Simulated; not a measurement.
# Charge state +1 of Bi_C in C (Fd-3m)

How does the lattice of C (Fd-3m) respond to Bi_C at charge +1, and which states lie at the filling edge? The model is a cell of 128 host atoms with 1 C taken out and 1 Bi put in.

Program: an electronic-structure code. Level of theory: plane-wave PAW DFT, PBEsol; relaxation and single points of a defect supercell at fixed charge in a uniform background. Results are calculated unless marked as measured.

### 1. Set-up

The cell holds 128 atoms: 127 C and 1 Bi. Cell: a = 10.052 Å, b = 10.052 Å, c = 10.052 Å, α = 60.0°, β = 60.0°, γ = 60.0°. It derives from C (space group Fd-3m). Nearest the centre at fractional (0.500, 0.500, 0.500): Bi85 at 0.00 Å, C86 at 1.54 Å, C84 at 1.54 Å, C78 at 1.54 Å, C54 at 1.54 Å, C87 at 2.51 Å, C83 at 2.51 Å, C79 at 2.51 Å. The cell carries charge +1.

Known beforehand: the electronic dielectric constant, 5.87, and the static one, 5.87, from a response run on this crystal (DFPT, PBEsol) at that run's own cell.

The cell's shortest repeat is 10.1 Å.

### 2. Geometry, PBEsol

Each atom starts 0.05 Å or so off its site in a random direction: a symmetric start keeps its symmetry, and would miss off-centre moves and Jahn–Teller distortions. Forces are taken at one point at (¼, ¼, ¼). The cell holds 1 electron fewer than the neutral one, with a uniform background that keeps it neutral on the whole.

Input file qp1.relax/input.yaml:

```yaml
crystal:
  lattice:
    - [0.0, 7.10752372, 7.10752372]
    - [7.10752372, 0.0, 7.10752372]
    - [7.10752372, 7.10752372, 0.0]
  atoms:
    - { symbol: C, position: [0.0, 0.0, 0.0] }
    - { symbol: C, position: [0.0625, 0.0625, 0.0625] }
[... 19 atom lines left out ...]
    - { symbol: C, position: [0.0625, 0.5625, 0.5625] }
[... 1 atom line left out ...]
    - { symbol: C, position: [0.0625, 0.5625, 0.8125] }
[... 21 atom lines left out ...]
    - { symbol: C, position: [0.3125, 0.3125, 0.5625] }
    - { symbol: C, position: [0.25, 0.25, 0.75] }
    - { symbol: C, position: [0.3125, 0.3125, 0.8125] }
[... 3 atom lines left out ...]
    - { symbol: C, position: [0.3125, 0.5625, 0.3125] }
    - { symbol: C, position: [0.25, 0.5, 0.5] }
    - { symbol: C, position: [0.3125, 0.5625, 0.5625] }
    - { symbol: C, position: [0.25, 0.5, 0.75] }
    - { symbol: C, position: [0.3125, 0.5625, 0.8125] }
[... 2 atom lines left out ...]
    - { symbol: C, position: [0.25, 0.75, 0.25] }
    - { symbol: C, position: [0.3125, 0.8125, 0.3125] }
    - { symbol: C, position: [0.25, 0.75, 0.5] }
    - { symbol: C, position: [0.3125, 0.8125, 0.5625] }
    - { symbol: C, position: [0.25, 0.75, 0.75] }
[... 6 atom lines left out ...]
    - { symbol: C, position: [0.5625, 0.0625, 0.5625] }
[... 1 atom line left out ...]
    - { symbol: C, position: [0.5625, 0.0625, 0.8125] }
[... 3 atom lines left out ...]
    - { symbol: C, position: [0.5625, 0.3125, 0.3125] }
    - { symbol: C, position: [0.5, 0.25, 0.5] }
    - { symbol: C, position: [0.5625, 0.3125, 0.5625] }
    - { symbol: C, position: [0.5, 0.25, 0.75] }
    - { symbol: C, position: [0.5625, 0.3125, 0.8125] }
[... 1 atom line left out ...]
    - { symbol: C, position: [0.5625, 0.5625, 0.0625] }
    - { symbol: C, position: [0.5, 0.5, 0.25] }
    - { symbol: C, position: [0.5625, 0.5625, 0.3125] }
    - { symbol: Bi, position: [0.5, 0.5, 0.5] }
    - { symbol: C, position: [0.5625, 0.5625, 0.5625] }
    - { symbol: C, position: [0.5, 0.5, 0.75] }
    - { symbol: C, position: [0.5625, 0.5625, 0.8125] }
[... 1 atom line left out ...]
    - { symbol: C, position: [0.5625, 0.8125, 0.0625] }
    - { symbol: C, position: [0.5, 0.75, 0.25] }
    - { symbol: C, position: [0.5625, 0.8125, 0.3125] }
    - { symbol: C, position: [0.5, 0.75, 0.5] }
    - { symbol: C, position: [0.5625, 0.8125, 0.5625] }
[... 7 atom lines left out ...]
    - { symbol: C, position: [0.8125, 0.0625, 0.5625] }
[... 4 atom lines left out ...]
    - { symbol: C, position: [0.75, 0.25, 0.25] }
    - { symbol: C, position: [0.8125, 0.3125, 0.3125] }
    - { symbol: C, position: [0.75, 0.25, 0.5] }
    - { symbol: C, position: [0.8125, 0.3125, 0.5625] }
    - { symbol: C, position: [0.75, 0.25, 0.75] }
[... 2 atom lines left out ...]
    - { symbol: C, position: [0.8125, 0.5625, 0.0625] }
    - { symbol: C, position: [0.75, 0.5, 0.25] }
    - { symbol: C, position: [0.8125, 0.5625, 0.3125] }
    - { symbol: C, position: [0.75, 0.5, 0.5] }
[... 5 atom lines left out ...]
    - { symbol: C, position: [0.75, 0.75, 0.25] }
[... 4 atom lines left out ...]
    - { symbol: C, position: [0.8125, 0.8125, 0.8125] }
  host:
    repeats: [4, 4, 4]
    atoms:
      - { symbol: C, position: [0.0, 0.0, 0.0] }
      - { symbol: C, position: [0.25, 0.25, 0.25] }
total_charge: 1
basis:
  ecutwfc: 420
  xc_grid: 2
hamiltonian:
  xc: pbesol
  pseudopotentials: { kind: paw, paw: { folder: soft_1 }, xc_functional: pbe }
kpoints:
  mp_grid: { grid: [1, 1, 1], shift: [0.25, 0.25, 0.25] }
scf:
  occupations: { method: fixed }
  max_iter: 100
output:
  forces: true
  charged_corrections:
    epsilon: 5.87
    static_epsilon: 5.87
    defect_position: [0.5, 0.5, 0.5]
relax:
  f_tol: 0.02
  max_steps: 80
  random_displacement: { amplitude: 0.05, seed: 2346 }
checkpoint:
  write: "../qp1.relax.run"
  compress: false
  write_wavefunctions: true
  write_every: 100000
```

On the command line:

```bash
$ dft run input.yaml --threads 4 --pin off --max-ram 7536MiB --backend cpu --events-out ev --progress --plain --runs-dir out
```

Numbers of over 12 decimals in the logs are rounded to 6 here.

Output:

```text
[... repeated set-up lines and file paths are left out, and long positions are rounded to six places ...]
Engine: dft, aarch64-unknown-linux-gnu
Pseudopotentials: kind: paw
Pseudopotential: C, paw, valence charge 4, recommended cutoff 420 eV (normal), soft_1/C.paw
Pseudopotential: Bi, paw, valence charge 15, recommended cutoff 420 eV (normal), soft_1/Bi.paw
Functional definition: PBEsol
  exchange = pbesol_x
  correlation = pbesol_c
Crystal: 128 atoms, lattice volume = 718.100 Å³
Basis set: ecut = 420 eV, 14163 PW (Γ), exchange–correlation on 144×144×144 points (8 copies of the dense FFT grid, shifted against one another)
Bands: 389, of which v1, the nominal top of the filled ones, is band 261 counted from 1 (260 counted from 0)
Symmetry: 1 space group operations
k-points: 1
Non-local potential: C, projectors of the file, l = 0: 2, l = 1: 2, l = 2: 1
Non-local potential: Bi, projectors of the file, l = 0: 2, l = 1: 2, l = 2: 2, l = 3: 1
PAW form: soft (Blöchl's): semilocal exchange-correlation on the pseudo side does not see the compensation charge
PAW frozen core: C, regenerated for the run's functional, and the local potential with it (the file was generated under x = pbe(κ = 0.804, μ = 0.219515), c = pbe(β = 0.066725))
PAW frozen core: Bi, regenerated for the run's functional, and the local potential with it (the file was generated under x = pbe(κ = 0.804, μ = 0.219515), c = pbe(β = 0.066725))
PAW one-centre angular grid: C, 110 points (default); XC on 64 Gauss nodes
PAW one-centre angular grid: Bi, 590 points (default); XC on 64 Gauss nodes
Initial density: superposition of atomic densities (chi_scale 0.1, normalization cell, long waves kept (reshape's long-wave potential 0.25 eV rms))
Initial wavefunctions: pseudopotential atomic-orbital guess
Functional: x = pbesol(κ = 0.804, μ = 0.123457), c = pbesol(β = 0.046)
SCF iter   1: F=—  HF=-43572.993914 eV  |F-HF|=—  |Δ(HF+E_count)|=         —  Δρ=1.47e-1  dr2=1.16e2  ethr=3.10e-3  ⟨swp⟩=8.0  Hψ=1595  notcnv=0  defer=125
preconditioner: auto → Resta (q_TF=auto, 2.587 Å⁻¹)  ε∞=4.2  [insulator: Δε(μ)=4.353 eV  Ē_g=17.593 eV  n_scr=180 (ndim 8)  ℏωp=31.7 eV  f_vac=0.000  ε∞_Penn≈4.2]
SCF iter   2: F=—  HF=-43541.285030 eV  |F-HF|=—  |Δ(HF+E_count)|=    3.17e1  Δρ=7.75e-2  dr2=3.15e1  ethr=3.10e-3  ⟨swp⟩=5.0  Hψ=681  notcnv=0  defer=122
SCF iter   3: F=—  HF=-43529.275652 eV  |F-HF|=—  |Δ(HF+E_count)|=    1.20e1  Δρ=1.01e-2  dr2=6.05e-1  ethr=3.10e-3  ⟨swp⟩=3.0  Hψ=655  notcnv=0  defer=123
SCF iter   4: F=—  HF=-43529.206822 eV  |F-HF|=—  |Δ(HF+E_count)|=   6.88e-2  Δρ=3.53e-3  dr2=4.58e-2  ethr=1.16e-4  ⟨swp⟩=5.0  Hψ=837  notcnv=0  defer=126
SCF iter   5: F=—  HF=-43529.233177 eV  |F-HF|=—  |Δ(HF+E_count)|=   2.64e-2  Δρ=9.15e-4  dr2=5.01e-3  ethr=8.78e-6  ⟨swp⟩=4.0  Hψ=685  notcnv=0  defer=126
SCF iter   6: F=—  HF=-43529.232052 eV  |F-HF|=—  |Δ(HF+E_count)|=   1.13e-3  Δρ=1.71e-4  dr2=1.18e-4  ethr=9.60e-7  ⟨swp⟩=3.0  Hψ=711  notcnv=0  defer=126
SCF iter   7: F=-43529.232062 eV  HF=-43529.232059 eV  |F-HF|=2.82e-6  |Δ(HF+E_count)|=   7.35e-6  Δρ=4.48e-5  dr2=6.12e-6  ethr=1.92e-9  ⟨swp⟩=6.0  Hψ=1993  notcnv=0
SCF 1 converged in 7 iterations: F = -43529.232062 eV  dr2 = 6.12e-6
  greatest PAW one-centre occupation: 0.996 electrons in one spin orbital (limit 2), on the Bi atom at site 84 (counted from 0), in its partial waves of l = 2
relax step   1: F+E_penalty+E_count = -43529.23206192 eV  Δ(F+E_penalty+E_count) = +0.000e0 eV  max|allowed force component| = 3.196e1 eV/Å  Δτ_max = 0.0000 Å  (7 SCF iters, dr2 threshold 1.00e-5 eV, accepted)
[... the SCF cycles and remarks between the steps are left out from here to the last step ...]
relax step   2: F+E_penalty+E_count = -43553.66190935 eV  Δ(F+E_penalty+E_count) = -2.443e1 eV  max|allowed force component| = 1.213e1 eV/Å  Δτ_max = 0.1975 Å  (5 SCF iters, dr2 threshold 1.00e-4 eV, accepted)
relax step   3: F+E_penalty+E_count = -43564.49346759 eV  Δ(F+E_penalty+E_count) = -1.083e1 eV  max|allowed force component| = 1.575e0 eV/Å  Δτ_max = 0.2000 Å  (5 SCF iters, dr2 threshold 1.00e-4 eV, accepted)
relax step   4: F+E_penalty+E_count = -43564.67415305 eV  Δ(F+E_penalty+E_count) = -1.807e-1 eV  max|allowed force component| = 1.786e-1 eV/Å  Δτ_max = 0.0417 Å  (4 SCF iters, dr2 threshold 1.00e-4 eV, accepted)
relax step   5: F+E_penalty+E_count = -43564.67337400 eV  Δ(F+E_penalty+E_count) = +7.791e-4 eV  max|allowed force component| = 2.021e-1 eV/Å  Δτ_max = 0.0090 Å  (4 SCF iters, dr2 threshold 1.99e-6 eV, rejected (line search))
relax step   6: F+E_penalty+E_count = -43564.67793197 eV  Δ(F+E_penalty+E_count) = -3.779e-3 eV  max|allowed force component| = 2.943e-2 eV/Å  Δτ_max = 0.0044 Å  (5 SCF iters, accepted)
SCF iter   1: F=—  HF=-43564.678810 eV  |F-HF|=—  |Δ(HF+E_count)|=         —  Δρ=1.60e-4  dr2=1.03e-4  ethr=3.11e-7  ⟨swp⟩=4.0  Hψ=731  notcnv=0  defer=125
SCF iter   2: F=—  HF=-43564.678788 eV  |F-HF|=—  |Δ(HF+E_count)|=   2.24e-5  Δρ=8.15e-5  dr2=2.34e-5  ethr=1.97e-8  ⟨swp⟩=2.0  Hψ=444  notcnv=0  defer=120
SCF iter   3: F=—  HF=-43564.678094 eV  |F-HF|=—  |Δ(HF+E_count)|=   6.94e-4  Δρ=1.06e-5  dr2=5.13e-7  ethr=4.48e-9  ⟨swp⟩=2.0  Hψ=530  notcnv=0  defer=120
SCF iter   4: F=-43564.678094 eV  HF=-43564.678094 eV  |F-HF|=1.29e-9  |Δ(HF+E_count)|=   1.32e-7  Δρ=2.31e-6  dr2=1.92e-8  ethr=1.92e-11  ⟨swp⟩=5.0  Hψ=1056  notcnv=0
SCF 7 converged in 4 iterations: F = -43564.678094 eV  dr2 = 1.92e-8
relax step   7: F+E_penalty+E_count = -43564.67809425 eV  Δ(F+E_penalty+E_count) = -1.623e-4 eV  max|allowed force component| = 4.671e-3 eV/Å  Δτ_max = 0.0010 Å  (4 SCF iters, accepted)
NSCF: frozen V_eff on 1 k-points
the band table was solved once a step of the walk had ended and its energy, with any forces and stress, was formed, with the checks that follow a solve (1847 applications of the Hamiltonian). They found nothing against the state; [...]
SCF converged after 4 iterations
Free energy (F): -43564.678094 eV
Harris-Foulkes:  -43564.678094 eV  (|F-HF|=1.29e-9)
Internal energy: -43564.678094 eV  (E = F + TS)
E sigma→0 (E₀):  -43564.678094 eV
Fermi energy:    13.990229 eV
--- Per-component energies (eV) ---
  E_band       = 2430.036376
  E_kinetic    = 11761.905446
  E_local      = -7876.936770  (includes V_loc(G=0)·N_el)
  E_nonlocal   = 3336.838603
  E_hartree    = 2061.084076
  E_xc         = -6186.903546
  E_vxc        = -7610.573623  (∫ρ·V_xc dr)
  E_paw        = -22723.882377  (= ΣΔE_a)
  E_vpaw       = -1303.369317  (= ΣTr[D̂ρ^β])
  E_aug_tail   = 0.002819  (compensation charges beyond the density's cutoff)
  E_ewald      = -23939.555902
  E_core_change = 2.769556  (= ΣΔE_core)
  E_smearing   = -0.000000  (= −TS)
  E_closure    = -0.000000  (closes the sum)
  E_deformation_potential = 22.354398  (in the stress; not in F)
  Σ components = -43564.678094   (vs F -43564.678094, Δ=0.00e0)
--- Forces (eV/Å), atoms counted from 1 ---
  atom   1  C     -0.00018520    -0.00007398    -0.00012009
  atom   2  C     -0.00008180     0.00022251     0.00009051
  [... 50 atoms left out ...]
  atom  53  C      0.00036899    -0.00038378    -0.00039060
  atom  54  C     -0.00015881     0.00193401     0.00075096
  atom  55  C     -0.00059804    -0.00037291     0.00024249
  [... 22 atoms left out ...]
  atom  78  C      0.00170819     0.00310922    -0.00026842
  [... 4 atoms left out ...]
  atom  83  C     -0.00060704    -0.00069486     0.00026221
  atom  84  C      0.00201219     0.00225301     0.00204697
  atom  85  Bi    -0.00467102     0.00204281    -0.00216552
  atom  86  C      0.00128102     0.00194711     0.00105957
  [... 22 atoms left out ...]
  atom 109  C     -0.00020207     0.00015167     0.00151836
  [... 7 atoms left out ...]
  atom 117  C     -0.00107064    -0.00020476    -0.00015834
  [... 11 atoms left out ...]
  max |Σ_I F_I| component: 5.19e-5 eV/Å
--- Charged-cell corrections in eV (Makov–Payne, q = +1.000 e, ε = 5.870) ---
  F (periodic)     = -43564.678094  (uncorrected; the corrections below are reported, never added to it)
  E_corr1          = +0.395605  (monopole, q²α_M/2εL)
  F Makov-Payne    = -43564.282489  (F + E_corr1; no measured alignment; for a localised charge, not one spread in a band: unchecked)
  no potential alignment in this run, which stands beside a crystal: run the host's input off dft write-host-input, and read the two finished runs by dft place-levels (neither reads a slab, a wire or a sheet, whose cell leaves a vacuum)
--- Band table (eV) ---
  k-point 0: bands = ["-9.9696", "-9.9660", "-9.9659", "-9.5053", [... 381 left out ...] "24.8433", "24.8434", "24.8747", "24.9339"]
--- Relaxed structure (7 steps of the walk, 6 accepted, 0 SCFs on fresh bases) ---
  F+E_penalty+E_count = -43564.67809425 eV   max|allowed force component| = 4.671e-3 eV/Å
  atoms:
    - { symbol: C, position: [-0.000419, -1.1354965258349555e-5, 0.000189] }
    - { symbol: C, position: [0.062084, 0.062491, 0.062691] }
    [... 50 atoms left out ...]
    - { symbol: C, position: [0.239481, 0.501346, 0.501549] }
    - { symbol: C, position: [0.266705, 0.577423, 0.577625] }
    - { symbol: C, position: [0.239156, 0.501516, 0.757399] }
    [... 22 atoms left out ...]
    - { symbol: C, position: [0.577004, 0.267150, 0.577603] }
    [... 4 atoms left out ...]
    - { symbol: C, position: [0.500943, 0.501341, 0.240090] }
    - { symbol: C, position: [0.577013, 0.577410, 0.267325] }
    - { symbol: Bi, position: [0.499882, 0.500339, 0.500507] }
    - { symbol: C, position: [0.577712, 0.578112, 0.578316] }
    [... 22 atoms left out ...]
    - { symbol: C, position: [0.756779, 0.239573, 0.501717] }
    [... 7 atoms left out ...]
    - { symbol: C, position: [0.756814, 0.501697, 0.501900] }
    [... 11 atoms left out ...]
```

Elapsed: 1.9 min, on 4 threads of Arm Neoverse V1, shared host; peak memory 1.9 GiB.

Relaxation path:

```tsv
step	energy less that of the first step (eV)	largest force component (eV/Å)
1	0.0000	31.9587
2	-24.4298	12.1332
3	-35.2614	1.5750
4	-35.4421	0.1786
5	-35.4413	0.2021
6	-35.4459	0.0294
7	-35.4460	0.0047
```

Relaxation step 5 was tried and not accepted.

The atoms that moved most (Å, from the sites as typed, ahead of the random displacement, the mean shift of all atoms taken out):

```tsv
atom	dx	dy	dz	length
C86	0.222	0.222	0.222	0.384
C54	0.212	-0.217	-0.217	0.373
C84	-0.217	-0.217	0.212	0.373
C78	-0.217	0.212	-0.217	0.372
C117	0.024	0.063	0.063	0.092
C87	0.063	0.063	0.024	0.092
C93	0.063	0.024	0.063	0.092
C61	0.062	-0.064	-0.023	0.092
```

The largest force component ends at 0.0047 eV/Å, within the tolerance of 0.02 eV/Å. The energy fell by 35.45 eV, counted from the randomly displaced start.

Neighbours of Bi85 at the end:

```tsv
atom	distance (Å)
C54	1.914
C84	1.914
C78	1.914
C86	1.916
C93	2.596
C87	2.596
C117	2.596
C61	2.601
C91	2.601
C55	2.602
C115	2.602
C79	2.602
C109	2.602
C53	2.607
C83	2.607
C77	2.607
```

(Continued in part 2 of 2.)

[Logs are printed without paths, hosts, clocks, repeated set-up lines and the standing remarks that a program may print on its own settings, such as how far it seeks lower states.]

[Hosts, paths, dates, database ids (printed as entryN), source tags and the programs' standing remarks are cut or masked in the printed files.]

[A defect's name tells the site on which it was built; relaxed atoms can leave that site.]

[For some hosts the program warned that the k-mesh of the response run may be too coarse for force constants and the static dielectric constant; such warnings are not shown here.]
